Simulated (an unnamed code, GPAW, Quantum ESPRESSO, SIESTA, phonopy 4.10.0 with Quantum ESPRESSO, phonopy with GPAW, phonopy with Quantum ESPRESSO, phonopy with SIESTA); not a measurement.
# RbCl: vibrational entropy S against temperature, fitted and tested on a withheld row

System: RbCl, 1 Rb and 1 Cl in the cell, space group Pm-3m. Cell as run: a = 3.783, b = 3.783, c = 3.783 Å, angles 90.0, 90.0, 90.0°, 2 atoms.

Method: DFT LDA, plane waves, GBRV ultrasoft pseudopotentials (phonopy 4.10.0 with Quantum ESPRESSO 7.5). Settings shared by all rows: X LDA, P GBRV ultrasoft, cutoff 40 Ry, smearing width 0.002 Ry, 3×3×3 k-mesh, own relaxed cell on, 2×2×2 supercell, displacement 0.02 Å, n displaced cells 2. These are harmonic frequencies at zero temperature: anharmonic shifts and linewidths and thermal expansion are left out. The q mesh stands for a supercell only 7.6 Å across, so branches between the solved wavevectors are rough. The structure comes from a database and need not be the phase that is stable at ambient conditions.

Harmonic thermodynamic functions per atom, summed by phonopy over a mesh off the zone centre; melting is ignored.

The table, with one value held back:

| temperature (K) | vibrational entropy S (J/mol-atom/K) |
| --- | --- |
| 0 | 0.00 |
| 50 | 7.43 |
| 100 | 19.47 |
| 200 | 35.08 |
| 300 | 44.86 |
| 400 | 51.92 |
| 500 | 57.43 |
| 600 | 61.95 |
| 700 | ? |
| 800 | 69.10 |
| 900 | 72.03 |
| 1000 | 74.65 |

**Question.** Fit the rows given and predict the vibrational entropy S at temperature = 700 K.

**Law.** At high temperature the harmonic entropy is S = 3R [ln(T/θ₀) + 1] + b/T², with kθ₀ the geometric mean of ħω, so S − 3R ln T is a straight line in 1/T² (3R = 24.943 J/(mol K), T in K). Only rows from 300 K up are used. In symbols, S − 3R ln T = c0 + c1 (10⁴/T²), with vibrational entropy S in J/mol-atom/K.

**Fit.** Least squares on 7 rows: the means are 0.0399084 for 10⁴/T² and -97.5812 for S − 3R ln T; the sums about the means are Sxx = 0.00797109 and Sxy = 0.0188983. So c1 = Sxy/Sxx = 2.3709 and c0 = -97.5812 − c1 × 0.0399084 = -97.6758.

```csv
temperature (K),10⁴/T²,S − 3R ln T,computed,fit,computed − fit
300,0.11111,-97.4117,44.86,44.859,0.001
400,0.0625,-97.5275,51.92,51.920,0.000
500,0.04,-97.5835,57.43,57.432,-0.002
600,0.027778,-97.6112,61.95,61.951,-0.001
800,0.015625,-97.6369,69.10,69.098,0.002
900,0.012346,-97.6449,72.03,72.028,0.002
1000,0.01,-97.6529,74.65,74.651,-0.001
```

The intercept is 3R (1 − ln θ₀), so θ₀ = exp(1 − c0/3R) = 136 K, or 94.8 cm⁻¹.

**Prediction.** At temperature = 700 K, 10⁴/T² = 0.020408, the fit gives S − 3R ln T = -97.6274, so the law predicts 65.779 J/mol-atom/K. The computed value is 65.78 J/mol-atom/K, within one unit of its last digit of the prediction. The row lies between fitted rows, so this is an interpolation.

The run (Quantum ESPRESSO, forces on displaced supercells, LDA, RbCl, 2 atoms in the unit cell, k-mesh 3×3×3, supercell 2×2×2) took 2.2 min on 4 threads of Arm Neoverse V2, shared host.

[Host names and launcher messages were left out of these logs when they were recorded.]

[Logs are printed without paths, hosts, clocks, repeated set-up lines and the standing remarks that a program may print on its own settings, such as how far it seeks lower states.]

[Hosts, paths, dates, database ids (printed as entryN), source tags and the programs' standing remarks are cut or masked in the printed files.]
